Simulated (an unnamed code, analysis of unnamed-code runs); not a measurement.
# Moving an added hole between Mn sites in MnI2O6 (P2_1)

Question: does an added hole stay on the Mn atom where it is started in MnI2O6 (P2_1), and if so, how high is the barrier for a hop to another Mn site nearby? Model: a cell of 72 host atoms.

Main program and level: unnamed code; plane-wave PAW DFT, PBEsol+U; relaxation of all atoms of a supercell at fixed charge in a uniform background; PAW set soft_1.

## (1) Starting point

The cell holds 72 atoms: 8 Mn, 16 I and 48 O. Its edges and angles: a = 12.258 Å, b = 12.192 Å, c = 12.258 Å, α = 125.3°, β = 131.8°, γ = 75.9°. It derives from MnI2O6 (space group P2_1). Nearest the centre at fractional (0.470, 0.512, 0.227): O46 at 2.24 Å, O69 at 2.28 Å, O51 at 2.29 Å, O39 at 2.30 Å, O30 at 2.33 Å, O60 at 2.36 Å, Mn8 at 2.50 Å, Mn6 at 2.50 Å.

Hubbard terms: Mn d 4.0 eV. They were chosen, not fitted, to curb self-interaction in the shells named, the trial site's among them. The two sites are Mn8 and Mn6. The cell's shortest repeat is 10.0 Å. The host's moments were started antiferromagnetic in the unit cell, high spin; both sites carry the same spin direction.

## (2) The cell without the carrier

The neutral cell is relaxed first, from small random displacements, so that bond lengths and moments with the carrier can be set beside those of a relaxed cell without it.

neutral.relax/input.yaml reads:

```yaml
crystal:
  lattice:
    - [-5.67030864, 5.00215464, 9.64762703]
    - [5.55414344, -5.00215461, 9.63149648]
    - [5.67030861, 5.00215458, -9.64762701]
  atoms:
    - { symbol: Mn, position: [0.215366, 0.488402, 0.458651], spin: 5.0 }
    - { symbol: Mn, position: [0.215366, 0.988402, 0.958651], spin: 5.0 }
    - { symbol: Mn, position: [0.715366, 0.488402, 0.958651], spin: 5.0 }
    - { symbol: Mn, position: [0.715366, 0.988402, 0.458651], spin: 5.0 }
    - { symbol: Mn, position: [0.22025, 0.011598, 0.476964], spin: -5.0 }
    - { symbol: Mn, position: [0.22025, 0.511598, 0.976964], spin: -5.0 }
    - { symbol: Mn, position: [0.72025, 0.011598, 0.976964], spin: -5.0 }
    - { symbol: Mn, position: [0.72025, 0.511598, 0.476964], spin: -5.0 }
    - { symbol: I, position: [0.340981, 0.334022, 0.243674] }
    - { symbol: I, position: [0.340981, 0.834022, 0.743674] }
    - { symbol: I, position: [0.840981, 0.334022, 0.743674] }
    - { symbol: I, position: [0.840981, 0.834022, 0.243674] }
    - { symbol: I, position: [0.159652, 0.165978, 0.756959] }
    - { symbol: I, position: [0.159652, 0.665978, 0.256959] }
    - { symbol: I, position: [0.659652, 0.165978, 0.256959] }
    - { symbol: I, position: [0.659652, 0.665978, 0.756959] }
    - { symbol: I, position: [0.082423, 0.334873, 0.516659] }
    - { symbol: I, position: [0.082423, 0.834873, 0.016659] }
    - { symbol: I, position: [0.582423, 0.334873, 0.016659] }
    - { symbol: I, position: [0.582423, 0.834873, 0.516659] }
    - { symbol: I, position: [0.431786, 0.165127, 0.497549] }
    - { symbol: I, position: [0.431786, 0.665127, -0.002451] }
    - { symbol: I, position: [0.931786, 0.165127, -0.002451] }
    - { symbol: I, position: [0.931786, 0.665127, 0.497549] }
    - { symbol: O, position: [0.231524, 0.352015, 0.523464] }
    - { symbol: O, position: [0.231524, 0.852015, 0.023464] }
    - { symbol: O, position: [0.731524, 0.352015, 0.023464] }
    - { symbol: O, position: [0.731524, 0.852015, 0.523464] }
    - { symbol: O, position: [0.421448, 0.147985, 0.629509] }
    - { symbol: O, position: [0.421448, 0.647985, 0.129509] }
    - { symbol: O, position: [0.921448, 0.147985, 0.129509] }
    - { symbol: O, position: [0.921448, 0.647985, 0.629509] }
    - { symbol: O, position: [0.193078, 0.136838, 0.907544] }
    - { symbol: O, position: [0.193078, 0.636838, 0.407544] }
    - { symbol: O, position: [0.693078, 0.136838, 0.407544] }
    - { symbol: O, position: [0.693078, 0.636838, 0.907544] }
    - { symbol: O, position: [0.020706, 0.363162, 0.80624] }
    - { symbol: O, position: [0.020706, 0.863162, 0.30624] }
    - { symbol: O, position: [0.520706, 0.363162, 0.30624] }
    - { symbol: O, position: [0.520706, 0.863162, 0.80624] }
    - { symbol: O, position: [0.404769, 0.449227, 0.469171] }
    - { symbol: O, position: [0.404769, 0.949227, 0.969171] }
    - { symbol: O, position: [0.904769, 0.449227, 0.969171] }
    - { symbol: O, position: [0.904769, 0.949227, 0.469171] }
    - { symbol: O, position: [0.269944, 0.050773, 0.705542] }
    - { symbol: O, position: [0.269944, 0.550773, 0.205542] }
    - { symbol: O, position: [0.769944, 0.050773, 0.205542] }
    - { symbol: O, position: [0.769944, 0.550773, 0.705542] }
    - { symbol: O, position: [0.17571, 0.475858, 0.750862] }
    - { symbol: O, position: [0.17571, 0.975858, 0.250862] }
    - { symbol: O, position: [0.67571, 0.475858, 0.250862] }
    - { symbol: O, position: [0.67571, 0.975858, 0.750862] }
    - { symbol: O, position: [0.025004, 0.024142, 0.949853] }
    - { symbol: O, position: [0.025004, 0.524142, 0.449853] }
    - { symbol: O, position: [0.525004, 0.024142, 0.449853] }
    - { symbol: O, position: [0.525004, 0.524142, 0.949853] }
    - { symbol: O, position: [0.120233, 0.188372, 0.535418] }
    - { symbol: O, position: [0.120233, 0.688372, 0.035418] }
    - { symbol: O, position: [0.620233, 0.188372, 0.035418] }
    - { symbol: O, position: [0.620233, 0.688372, 0.535418] }
    - { symbol: O, position: [0.097046, 0.311628, 0.181861] }
    - { symbol: O, position: [0.097046, 0.811628, 0.681861] }
    - { symbol: O, position: [0.597046, 0.311628, 0.681861] }
    - { symbol: O, position: [0.597046, 0.811628, 0.181861] }
    - { symbol: O, position: [0.358441, 0.172724, 0.229115] }
    - { symbol: O, position: [0.358441, 0.672724, 0.729115] }
    - { symbol: O, position: [0.858441, 0.172724, 0.729115] }
    - { symbol: O, position: [0.858441, 0.672724, 0.229115] }
    - { symbol: O, position: [0.306391, 0.327276, 0.935716] }
    - { symbol: O, position: [0.306391, 0.827276, 0.435716] }
    - { symbol: O, position: [0.806391, 0.327276, 0.435716] }
    - { symbol: O, position: [0.806391, 0.827276, 0.935716] }
basis:
  ecutwfc: 420
  xc_grid: 2
hamiltonian:
  xc: pbesol
  hubbard:
    sites: [{ species: Mn, l: d, u_eff: 4.0 }]
    projectors: ortho-atomic
  pseudopotentials: { kind: paw, paw: { folder: soft_1 }, xc_functional: pbe }
kpoints:
  mp_grid: { grid: [1, 1, 1] }
magnetization:
  spin_polarized: true
  initial_magnetization: 0
  spin_locking: { lock_magnetization: hard }
scf:
  occupations: { method: fermi_dirac, width: 0.01 }
  max_iter: 120
  lower_state_search: "off"
output:
  forces: true
relax:
  f_tol: 0.02
  max_steps: 70
  random_displacement: { amplitude: 0.04, seed: 1733 }
checkpoint:
  write: "../neutral.relax.run"
  compress: false
  write_wavefunctions: true
  write_every: 100000
```

Launch:

```sh
$ dft run input.yaml --threads 8 --pin off --max-ram 17899MiB --backend cpu --events-out ev --progress --plain --runs-dir out
```

Numbers of over 12 decimals in the logs are rounded to 6 here.

Output:

```text
[... repeated set-up lines and file paths are left out, and long positions are rounded to six places ...]
Engine: dft, aarch64-unknown-linux-gnu
Pseudopotentials: kind: paw
Pseudopotential: Mn, paw, valence charge 15, recommended cutoff 420 eV (normal), soft_1/Mn.paw
Pseudopotential: I, paw, valence charge 17, recommended cutoff 420 eV (normal), soft_1/I.paw
Pseudopotential: O, paw, valence charge 6, recommended cutoff 420 eV (normal), soft_1/O.paw
Functional definition: PBEsol
  exchange = pbesol_x
  correlation = pbesol_c
Crystal: 72 atoms, lattice volume = 1082.445 Å³
Basis set: ecut = 420 eV, 21197 PW (Γ), exchange–correlation on 180×180×180 points (8 copies of the dense FFT grid, shifted against one another)
Bands: 412, of which v1, the nominal top of the filled ones, is band 340 counted from 1 (339 counted from 0)
Symmetry: 1 space group operations
k-points: 1
Non-local potential: Mn, projectors of the file, l = 0: 3, l = 1: 2, l = 2: 3, l = 3: 1
Non-local potential: I, projectors of the file, l = 0: 2, l = 1: 2, l = 2: 2, l = 3: 1
Non-local potential: O, projectors of the file, l = 0: 2, l = 1: 2, l = 2: 1
PAW form: soft (Blöchl's): semilocal exchange-correlation on the pseudo side does not see the compensation charge
PAW frozen core: Mn, regenerated for the run's functional, and the local potential with it (the file was generated under x = pbe(κ = 0.804, μ = 0.219515), c = pbe(β = 0.066725))
PAW frozen core: I, regenerated for the run's functional, and the local potential with it (the file was generated under x = pbe(κ = 0.804, μ = 0.219515), c = pbe(β = 0.066725))
[...]
[... 6 atoms left out ...]
  atom  46  O      0.00162232     0.00058244     0.00068942
  [... 4 atoms left out ...]
  atom  51  O      0.00113830    -0.00111821    -0.00077033
  [... 8 atoms left out ...]
  atom  60  O      0.00058590    -0.00066692     0.00023914
  [... 8 atoms left out ...]
  atom  69  O     -0.00011828     0.00107056     0.00177341
[...]
max |Σ_I F_I| component: 5.84e-5 eV/Å
--- Band table (eV) ---
  k-point 0 ↑: bands = ["-72.6689", "-72.6684", "-72.6684", "-72.6678", [... 404 left out ...] "14.1373", "15.1668", "15.4504", "15.4744"]
  k-point 0 ↓: bands = ["-72.6688", "-72.6687", "-72.6683", "-72.6681", [... 404 left out ...] "14.1373", "15.1668", "15.4506", "15.4744"]
Occupation matrices written to <dir>
--- Relaxed structure (5 steps of the walk, 5 accepted, 0 SCFs on fresh bases) ---
  F+E_penalty+E_count = -176706.12312646 eV   max|allowed force component| = 2.651e-3 eV/Å
  atoms:
    - { symbol: Mn, position: [0.214760, 0.488064, 0.458058] }
    - { symbol: Mn, position: [0.214771, 0.988035, 0.958043] }
[...]
- { symbol: Mn, position: [0.219613, 0.511132, 0.976096] }
    [... 1 atom left out ...]
    - { symbol: Mn, position: [0.719722, 0.511257, 0.476163] }
    - { symbol: I, position: [0.340842, 0.333642, 0.243644] }
[...]
- { symbol: I, position: [0.581753, 0.834513, 0.515883] }
[...]
- { symbol: O, position: [0.421358, 0.646911, 0.128757] }
[...]
- { symbol: O, position: [0.521223, 0.362338, 0.307113] }
[...]
- { symbol: O, position: [0.269620, 0.550116, 0.204857] }
    [... 4 atoms left out ...]
    - { symbol: O, position: [0.674711, 0.475492, 0.249994] }
    [... 8 atoms left out ...]
    - { symbol: O, position: [0.619722, 0.687927, 0.534632] }
    [... 8 atoms left out ...]
    - { symbol: O, position: [0.306081, 0.327047, 0.934759] }
    [... 3 atoms left out ...]
[key lines of the parts left out:]
SCF converged after 7 iterations
Magnetization: 0.0000 μB (340.0000 up, 340.0000 down)
Free energy (F): -176706.123126 eV
Fermi energy:    8.361073 (↑ 8.361067, ↓ 8.361079) eV
```

Elapsed: 71 s, on 8 threads of Arm Neoverse V2, shared host; peak memory 3 GiB; 8.9 min of CPU time.

The largest displacement from an ideal site is 0.017 Å.

[end of part 1 of 3]

[Logs are printed without paths, hosts, clocks, repeated set-up lines and the standing remarks that a program may print on its own settings, such as how far it seeks lower states.]

[Hosts, paths, dates, database ids (printed as entryN), source tags and the programs' standing remarks are cut or masked in the printed files.]
